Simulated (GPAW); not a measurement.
Entries from a set of simulations; values are calculated unless marked as measured.

```
! title: How the form of the self-energy moves the gap of HgS (P3_221)
! method: DFT, PBE, plane waves, PAW (and 3 further levels or steps)
! program: GPAW 26.7.0
! settings of one run: cutoff 450 eV, GPAW PAW setups 1.2.1 data release, 3×3×2 k-mesh, nbands 386
! cost: 6 runs, 11 min in all on 4 MPI ranks of Arm Neoverse V1, shared host (the runs of this entry)
! notes: The cell and positions are those that the Materials Project relaxed with its own functionals (PBE, PBE+U or r2SCAN), kept fixed. Limits: no spin-orbit coupling. Bands and cutoff are finite, so the gap is not at the basis limit. The miss can reach some tenths of an eV and take either sign; the mesh is an error of its own. The program warns of a poor linear fit in the extrapolation of some level, so the extrapolated values are rough. The 3×3×2 mesh is coarse for this cell, which bears on the long-range parts of exchange and screening.
! G0W0, Godby-Needs plasmon pole: 2.753 eV
! one-shot HSE06: 2.582 eV
! G0W0, extrapolated in the cutoff: 2.891 eV
! one-shot Hartree-Fock: 8.080 eV
! G0W0, full frequency, Hilbert transform: 2.708 eV
! known limits: not at the basis limit; no spin-orbit coupling; coarse k mesh
CELL_PARAMETERS angstrom
4.43071 0.00000 0.00000
-2.21535 3.83711 0.00000
0.00000 0.00000 9.74559
ATOMIC_POSITIONS crystal
Hg 0.24155 0.00000 0.66667
Hg 0.75845 0.75845 0.00000
Hg 0.00000 0.24155 0.33333
S 0.54349 0.00000 0.16667
S 0.45651 0.45651 0.50000
S 0.00000 0.54349 0.83333
```

[Paths, hosts, dates, memory and timing lines, banners, echoed tables and standing remarks are left out of the program output.]

[Logs are printed without paths, hosts, clocks, repeated set-up lines and the standing remarks that a program may print on its own settings, such as how far it seeks lower states.]

[Runs of the session that timed out or met a known fault of the program may be left out.]

[Hosts, paths, dates, database ids (printed as entryN), source tags and the programs' standing remarks are cut or masked in the printed files.]
